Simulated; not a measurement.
# V_O in CaO (Fm-3m), charge +1, part 2 of 2

How does the lattice of CaO (Fm-3m) respond to V_O at charge +1, and which states lie at the filling edge? The model is a cell of 54 host atoms with 1 O taken out.

Plane-wave PAW DFT, r2SCAN; relaxation and single points of a defect supercell at fixed charge in a uniform background.

So far: The structure; Relaxation, r2SCAN.

## Step 3: Single point on the relaxed structure

Level of this step: plane-wave PAW DFT, r2SCAN; single point of a charged defect supercell on the structure relaxed with r2SCAN; PAW set soft_1.

The relaxed structure is kept and the sampling changed to a 2×2×2 shifted mesh. This run also reports how far each state near the gap is spread, and the spin density at the nuclei.

The sampling is now a 2×2×2 shifted mesh.

qp1_M1.point/input.yaml reads:

```yaml
crystal:
  checkpoint: "../qp1_M1.relax.run"
  host: checkpoint
total_charge: 1
basis:
  ecutwfc: 500
  xc_grid: 2
hamiltonian:
  xc: r2scan
  pseudopotentials: { kind: paw, paw: { folder: soft_1 } }
kpoints:
  mp_grid: { grid: [2, 2, 2], shift: [0.5, 0.5, 0.5] }
magnetization:
  spin_polarized: true
  initial_magnetization: 1
  spin_locking: { lock_magnetization: hard }
scf:
  occupations: { method: fermi_dirac, width: 0.01 }
  max_iter: 80
output:
  forces: true
  eigenvalues: true
  charged_corrections:
    epsilon: 3.85
    static_epsilon: 16.67
    defect_position: [0.5, 0.5, 0.5]
  eigenstates: { localisation: true }
  populations: true
  efg: {}
  band_densities: [{ bands: [v1, v1] }, { bands: [c1, c1] }]
  write_density: true
  write_potential: true
  volumetric_format: npy
checkpoint:
  read: "../qp1_M1.relax.run"
  write: "../qp1_M1.point.run"
  compress: false
  write_wavefunctions: false
  write_every: 100000
```

Started as:

```
$ dft run input.yaml --threads 8 --pin off --max-ram 15073MiB --backend cpu --events-out ev --progress --plain --runs-dir out
```

Numbers of over 12 decimals in the logs are rounded to 6 here.

The program printed:

```text
[...]
crystal.checkpoint: the structure is that of <dir>, a `relax` run, at its step 4: its result, under r2scan at a charge of 1 e; 53 atoms read, 0 with a starting moment; crystal.structure_sha256 for this input is
[...]
Crystal: 53 atoms, lattice volume = 744.345 Å³
Basis set: ecut = 500 eV, 18883 PW (Γ), exchange–correlation on 150×150×150 points (8 copies of the dense FFT grid, shifted against one another)
Bands: 266, of which v1, the nominal top of the filled ones, is band 213 counted from 1 (212 counted from 0)
Symmetry: 1 space group operations
[...]
k-points: 4 of 8 (time reversal used)
[...]
Stability of the state it starts from, as read at its close in the collinear treatment: not read, because the mixer in use, unlike msr1, does not test its closes by its own steps (another_mixer); its run was given moments
Starting moments: Σ|m| = 1 μB on 53 of 53 sites; this step starts from the density that it was given
[...]
SCF iter   8: F=-64077.984949 eV  HF=-64077.984949 eV  |F-HF|=1.60e-9  |Δ(HF+E_count)|=   2.13e-8  Δρ=7.26e-7 (↑7.19e-7 ↓7.26e-7)  dr2=1.14e-8  dr2_τ=2.59e-10  dr2_m=1.09e-10  M=1.000 μB ∫|m|=1.033 μB  ethr=8.49e-12  ⟨swp⟩=6.6  Hψ=10176  notcnv=0
SCF 1 converged in 8 iterations: F = -64077.984949 eV  dr2 = 1.14e-8
[...]
this state was not tested for a lower state beside it, because the mixer in use, unlike msr1, does not test its closes by its own steps (another_mixer; see scf.mixing.algorithm and scf.lower_state_search)
SCF converged after 8 iterations
Magnetization: 1.0000 μB (213.0000 up, 212.0000 down)
Absolute magnetization: 1.0357 μB (∫|ρ↑−ρ↓|, with the PAW one-centre terms)
[...]
Per-site moments (μB) at R_I (Å): [(0.0010947, 0.987576), (0.000134328, 0.987099), (0.000308212, 0.987099), [... 50 left out ...]
Free energy (F): -64077.984949 eV
[...]
Internal energy: -64077.984949 eV  (E = F + TS)
E sigma→0 (E₀):  -64077.984949 eV
Fermi energy:    10.021939 (↑ 10.500126, ↓ 9.037709) eV
[...]
--- Forces (eV/Å), atoms counted from 1 ---
  atom   1  Ca     0.00230395    -0.00099616    -0.00056282
  atom   2  O     -0.00453387     0.00008008     0.00203583
  [... 7 atoms left out ...]
  atom  10  O     -0.00490856    -0.00641634    -0.00936436
  [... 1 atom left out ...]
  atom  12  O     -0.00079854    -0.00023322    -0.00245408
  [... 9 atoms left out ...]
  atom  22  O     -0.00754732     0.00077184    -0.00784988
  [... 1 atom left out ...]
  atom  24  O     -0.00157067     0.00149592    -0.00212358
  [... 3 atoms left out ...]
  atom  28  Ca     0.01212010     0.00921713     0.02311496
  [... 3 atoms left out ...]
  atom  32  Ca     0.01133076     0.01942500     0.00935561
  [... 1 atom left out ...]
  atom  34  Ca    -0.02071680    -0.00953693    -0.00631636
  [... 9 atoms left out ...]
  atom  44  Ca     0.02704003     0.00663635     0.01064668
  [... 1 atom left out ...]
  atom  46  Ca    -0.00400185    -0.02069555    -0.00563314
  [... 3 atoms left out ...]
  atom  50  Ca    -0.00217162    -0.00387668    -0.02059709
  [... 3 atoms left out ...]
  max |Σ_I F_I| component: 4.91e-2 eV/Å
--- PAW observables at the nuclei: V_zz in 10²¹ V/m², potentials from the cell's mean, atoms counted from 1 ---
  [... 18 lines on atoms farther from the defect left out ...]
  atom  10  O  V_zz =    +0.494248   η = 0.4941   by run symmetry: allowed
            electrostatic potential = -624.658072 V   contact ρ = 2155.220289 e/Å³   contact ρ_s (e/Å³): all electrons +0.037636, valence +0.046670
  [... 2 lines on atoms farther from the defect left out ...]
  atom  12  O  V_zz =    +0.502964   η = 0.5355   by run symmetry: allowed
[...]
atom  22  O  V_zz =    +0.496081   η = 0.5021   by run symmetry: allowed
[...]
atom  24  O  V_zz =    +0.503047   η = 0.5274   by run symmetry: allowed
[...]
atom  28  Ca V_zz =    +3.064913   η = 0.0032   by run symmetry: allowed
[...]
atom  32  Ca V_zz =    +3.077516   η = 0.0041   by run symmetry: allowed
[...]
atom  34  Ca V_zz =    +3.077328   η = 0.0022   by run symmetry: allowed
[...]
atom  44  Ca V_zz =    +3.066836   η = 0.0052   by run symmetry: allowed
[...]
atom  46  Ca V_zz =    +3.069341   η = 0.0025   by run symmetry: allowed
[...]
atom  50  Ca V_zz =    +3.075102   η = 0.0049   by run symmetry: allowed
[...]
--- Charged-cell corrections in eV (Makov–Payne, q = +1.000 e, ε = 3.850 of the electrons, 16.670 with the ions) ---
[...]
E_corr1          = +0.595995  (monopole, q²α_M/2εL)
  F Makov-Payne    = n/a  (the rows are of the electrons' constant alone; dft place-levels tells what screens the charge)
[...]
--- Band table (eV; the first three rows and the last of 8) ---
[...]
[... further k-points left out ...]
--- Löwdin populations: 53 sites ---
  site symbol       q [e]    m [muB]
     0     Ca      8.3306     0.0011
     1      O      7.3643     0.0001
  [... 7 atoms left out ...]
     9      O      7.3660     0.0081
  [... 1 atom left out ...]
    11      O      7.3659     0.0081
  [... 9 atoms left out ...]
    21      O      7.3661     0.0081
  [... 1 atom left out ...]
    23      O      7.3659     0.0081
  [... 3 atoms left out ...]
    27     Ca      8.3953     0.0810
  [... 3 atoms left out ...]
    31     Ca      8.3954     0.0811
  [... 1 atom left out ...]
    33     Ca      8.3954     0.0811
  [... 9 atoms left out ...]
    43     Ca      8.3952     0.0809
  [... 1 atom left out ...]
    45     Ca      8.3954     0.0811
  [... 3 atoms left out ...]
    49     Ca      8.3954     0.0811
  [... 3 atoms left out ...]
  spilling = 0.019007 (of n_electrons = 425.000000)
--- Band densities, each state counted as filled ---
  window                                       electrons  max residual (eV)  cut levels
  bands: [v1, v1]                    1.000000 + 1.000000             1.4e-4           0
  bands: [c1, c1]                    1.000000 + 1.000000             1.8e-4           1
```

The job ended after 4.4 min (8 threads of Arm Neoverse N1, shared host; peak memory 8.5 GiB).

Under r2SCAN at a 2×2×2 shifted mesh the largest force component on this structure is 0.03 eV/Å.

States next to the filling edge at the first k-point, on the run's own zero (eigenstates.tsv). The participation number counts the atoms that a state is spread over, of 53; bands count from 0.

| spin | band | energy (eV) | occupation | participation | largest share on | share |
| --- | --- | --- | --- | --- | --- | --- |
| down | 206 | 6.997 | 1.00 | 20.0 | O53 | 0.09 |
| down | 207 | 6.997 | 1.00 | 20.0 | O53 | 0.09 |
| down | 208 | 7.003 | 1.00 | 20.0 | O47 | 0.07 |
| down | 209 | 7.110 | 1.00 | 23.8 | O53 | 0.06 |
| down | 210 | 7.250 | 1.00 | 24.1 | O51 | 0.06 |
| down | 211 | 7.250 | 1.00 | 24.1 | O20 | 0.06 |
| down | 212 | 10.818 | 0.00 | 9.2 | Ca28 | 0.13 |
| down | 213 | 12.036 | 0.00 | 45.2 | Ca15 | 0.03 |
| down | 214 | 12.036 | 0.00 | 45.2 | Ca38 | 0.03 |
| down | 215 | 12.046 | 0.00 | 43.5 | Ca1 | 0.04 |
| down | 216 | 12.497 | 0.00 | 44.0 | Ca15 | 0.03 |
| up | 207 | 6.992 | 1.00 | 19.8 | O53 | 0.09 |
| up | 208 | 6.999 | 1.00 | 19.9 | O47 | 0.07 |
| up | 209 | 7.101 | 1.00 | 23.4 | O53 | 0.06 |
| up | 210 | 7.245 | 1.00 | 23.9 | O51 | 0.06 |
| up | 211 | 7.245 | 1.00 | 23.9 | O20 | 0.06 |
| up | 212 | 9.158 | 1.00 | 9.0 | Ca32 | 0.14 |
| up | 213 | 12.018 | 0.00 | 41.5 | Ca34 | 0.04 |
| up | 214 | 12.027 | 0.00 | 45.0 | Ca15 | 0.03 |
| up | 215 | 12.027 | 0.00 | 45.0 | Ca38 | 0.03 |
| up | 216 | 12.481 | 0.00 | 43.4 | Ca32 | 0.03 |
| up | 217 | 12.481 | 0.00 | 43.4 | Ca34 | 0.03 |

Under r2SCAN at the first k-point of a 2×2×2 shifted mesh, the highest filled state is spin up, spread over 9 of 53 atoms, and the lowest empty one, 1.66 eV above it, is spin down, spread over 9 of 53 atoms.

Löwdin populations of the atoms near the centre, and their excess over far atoms of the same element, which can also hold differences between inequivalent host sites (the log counts sites from 0):

| atom | distance from the centre (Å) | electrons | excess |
| --- | --- | --- | --- |
| Ca28 | 2.50 | 8.395 | 0.060 |
| Ca32 | 2.51 | 8.395 | 0.060 |
| Ca34 | 2.51 | 8.395 | 0.060 |
| Ca44 | 2.51 | 8.395 | 0.060 |
| Ca46 | 2.51 | 8.395 | 0.060 |
| Ca50 | 2.51 | 8.395 | 0.060 |
| O10 | 3.36 | 7.366 | 0.002 |
| O22 | 3.36 | 7.366 | 0.002 |

The atoms' spheres hold 0.20 of the 1 μB, none over 0.02 μB.

Contact couplings A = (2/3) μ0 ge μB gN μN ρs / (2S h), for each element's most abundant magnetic isotope:

| atom | isotope | distance from the centre (Å) | contact spin density (e/Å³) | A (MHz) |
| --- | --- | --- | --- | --- |
| Ca34 | 43Ca | 2.51 | 0.610 | -27.2 |
| Ca32 | 43Ca | 2.51 | 0.609 | -27.2 |
| Ca50 | 43Ca | 2.51 | 0.609 | -27.2 |
| Ca46 | 43Ca | 2.51 | 0.609 | -27.2 |
| Ca28 | 43Ca | 2.50 | 0.608 | -27.1 |
| Ca44 | 43Ca | 2.51 | 0.607 | -27.1 |
| O43 | 17O | 3.37 | 0.0378 | -3.4 |
| O12 | 17O | 3.36 | 0.0377 | -3.4 |
| O39 | 17O | 3.37 | 0.0377 | -3.4 |
| O16 | 17O | 3.37 | 0.0377 | -3.4 |

Spin density in the ac plane at fractional y = 0.500, through the centre, with atoms of O within 0.45 Å of it.

Values in e/Å³, 13 rows by 16 columns, each cell a mean:
```
0.000 0.001 0.000 0.000 0.000 0.000 0.000 0.001 0.001 0.000 0.000 0.000 0.000 0.000 0.000 0.000
0.000 0.002 0.004 0.001 0.000 0.000 0.000 0.003 0.004 0.000 0.000 0.000 0.000 0.000 0.000 0.000
0.000 0.000 0.003 0.010 0.000 0.000 0.000 0.004 0.008 0.000 0.000 0.000 0.000 0.000 0.000 0.000
0.000 0.000 0.000 0.000 0.000 0.004 0.006 0.004 0.001 0.000 0.000 0.000 0.000 0.000 0.000 0.000
0.000 0.000 0.000 0.000 0.003 0.016 0.031 0.031 0.018 0.005 0.000 0.000 0.000 0.000 0.000 0.000
0.000 0.001 0.001 0.001 0.003 0.022 0.052 0.067 0.058 0.031 0.007 0.000 0.002 0.001 0.001 0.000
0.000 0.002 0.006 0.009 0.001 0.011 0.042 0.072 0.079 0.059 0.024 0.003 0.005 0.009 0.003 0.001
0.000 0.000 0.000 0.001 0.000 0.002 0.015 0.041 0.059 0.055 0.031 0.008 0.000 0.001 0.000 0.000
0.000 0.000 0.000 0.000 0.000 0.000 0.001 0.007 0.019 0.024 0.016 0.005 0.000 0.000 0.000 0.000
0.000 0.000 0.000 0.000 0.000 0.000 0.000 0.001 0.001 0.003 0.002 0.000 0.001 0.001 0.000 0.000
0.000 0.000 0.000 0.000 0.000 0.000 0.000 0.004 0.009 0.000 0.000 0.000 0.005 0.008 0.001 0.000
0.000 0.000 0.000 0.000 0.000 0.000 0.000 0.002 0.003 0.000 0.000 0.000 0.000 0.002 0.003 0.001
0.000 0.000 0.000 0.000 0.000 0.000 0.000 0.000 0.001 0.000 0.000 0.000 0.000 0.000 0.000 0.001
```
Columns run along a (10.2 Å), rows up along c (10.2 Å). Atoms in or near the plane, at fractional coordinates: O at (0.17, 0.17), O at (0.17, 0.50), O at (0.17, 0.83), O at (0.50, 0.17), O at (0.50, 0.83), O at (0.83, 0.17), O at (0.83, 0.50), O at (0.83, 0.83).

Electrostatic potential energy in the ac plane at fractional y = 0.500, through the centre, with atoms of O within 0.45 Å of it. With pseudopotentials it is smooth inside the atoms' cores, unlike the true potential.

Values in eV, 13 rows by 16 columns, each cell a mean:
```
 11  11  11  10   9  10  11  11  11   9   9  11  11  11  10   9
 11   3 -19  -2  11  10  10 -16  -9  10  10  11  -8 -17   6  10
 10   9 -13 -20   9  11  11  -5 -23   2  11  10   4 -19  -9  11
  9   9  11  10  12  10   9  11  10  11  11   9  10  11  10  11
 10  11  11  10  10  10  10  10  10  10  10  11  11  11  10   9
 11   6  -7   6  10  10  11  12  11  10  10  11  -2  -3  10   9
 10   7 -22 -20  10  10  11  12  12  11  10  11  -4 -26  -6  11
  9  10   8   2  11  10   9  10  11  11  10   9  11   4   5  11
 10  10  11  10  10  10  10  10  10  10  10  10  10  11  10  10
 11   9   5  10   9  10  11   4   9  10  10  12   6   6  10   9
 11   3 -25 -12  11  10  10 -20 -22   7  11  11 -10 -26   0  11
 10  11  -1  -9  10  10  10   6  -9   5  11  10   9  -6  -1  11
  9   9  11  11  11  10   9  10  11  11  10   9  10  11  11  11
```
Columns run along a (10.2 Å; values clipped at the 3rd and 97th percentile), rows up along c (10.2 Å). Atoms in or near the plane, at fractional coordinates: O at (0.17, 0.17), O at (0.17, 0.50), O at (0.17, 0.83), O at (0.50, 0.17), O at (0.50, 0.83), O at (0.83, 0.17), O at (0.83, 0.50), O at (0.83, 0.83).

Valence density in the ac plane at fractional y = 0.500, through the centre, with atoms of O within 0.45 Å of it. It is the smooth field of the valence electrons, not physical close to the nuclei.

Ten steps, logarithmic in the rise over the least value, from '0' (0.0 e/Å³) to '9' (7.0 e/Å³), each cell a mean:
```
01121100000122100000112210000
12344320001244431000134542100
12578752001367863100246875310
02479974201358996310136998530
01358986310147997420025799641
00125665310013676421002466542
00002333210001233320000123321
00000011100000011100000001110
01221100000000000000122210000
12355320000000000000234542100
12578752000000000000246875310
02479985200000000000147998520
01258986310000000000025798641
00125665310000000000002466531
00001333210000000000000123321
00000011100000000000000001110
01221100000122100000122210000
12454320001345431000235542100
12578752001368864100247885310
02479974201258996310147998520
01358986310136897520025798641
00125665310013566421002466531
00001333210001233210000123321
00000011100000001100000001110
```
Columns run along a (10.2 Å), rows up along c (10.2 Å). Atoms in or near the plane, at fractional coordinates: O at (0.17, 0.17), O at (0.17, 0.50), O at (0.17, 0.83), O at (0.50, 0.17), O at (0.50, 0.83), O at (0.83, 0.17), O at (0.83, 0.50), O at (0.83, 0.83).

From the caveats of place-levels on the r2SCAN run of this state at a 2×2×2 shifted mesh, each cut to its opening words:

- charge +1 (1 μB): its alignment with the host at atomic sites is doubtful: the cell is too small to show whether the defect's potential has decayed: take a larger one
- charge +1 (1 μB): flagged: stability check not made

## Step 4: What came out

| Property | Result |
| --- | --- |
| charge | +1 |
| total moment | 1.00 μB, locked in the input |
| energy gained in the first finished relaxation of this state as set up | 1.17 eV, from the randomly displaced start |
| largest displacement from the ideal sites | 0.11 Å |
| atoms nearest to the centre | Ca 2.50, Ca 2.51, Ca 2.51, Ca 2.51, Ca 2.51, Ca 2.51 Å |
| correction by place-levels, image charge and alignment (r2SCAN) | 0.06 eV |
| highest filled state at the first k-point | spin up, spread over 9 of 53 atoms |
| lowest empty state at the first k-point | 1.66 eV above it, spin down, spread over 9 of 53 atoms |
| largest contact hyperfine coupling | -27 MHz (43Ca, Ca34) |

What this shows: At charge +1 the cell relaxes by 1.17 eV from its start (a figure that depends in part on that start) in its first finished relaxation; after the last one (r2SCAN) atoms stand up to 0.11 Å from the ideal sites; at the first k-point the highest filled state is spread over 9 of 53 atoms and the lowest empty one lies 1.66 eV above it. place-levels (r2SCAN) holds charge +1 at 1 μB, and puts (+2/+1) at 1.52 eV and (+1/0) at 3.26 eV above the valence top, with a gap of 4.20 eV. The energy fell by 1.168 eV from the randomly displaced start; against the sites as typed, Ca44 ends farthest off, by 0.11 Å, once the mean shift is taken out. Against a neutral run at the same places, place-levels reads the difference in charge as narrow (0.66 Å where it is widest against the cell, wide from 1.44 Å); the carrier so read can be that of either run. What this leaves open: r2SCAN makes the gap too small and tends to spread out bound carriers.

[Logs are printed without paths, hosts, clocks, repeated set-up lines and the standing remarks that a program may print on its own settings, such as how far it seeks lower states.]

[Hosts, paths, dates, database ids (printed as entryN), source tags and the programs' standing remarks are cut or masked in the printed files.]

[A defect's name tells the site on which it was built; relaxed atoms can leave that site.]

[For some hosts the program warned that the k-mesh of the response run may be too coarse for force constants and the static dielectric constant; such warnings are not shown here.]
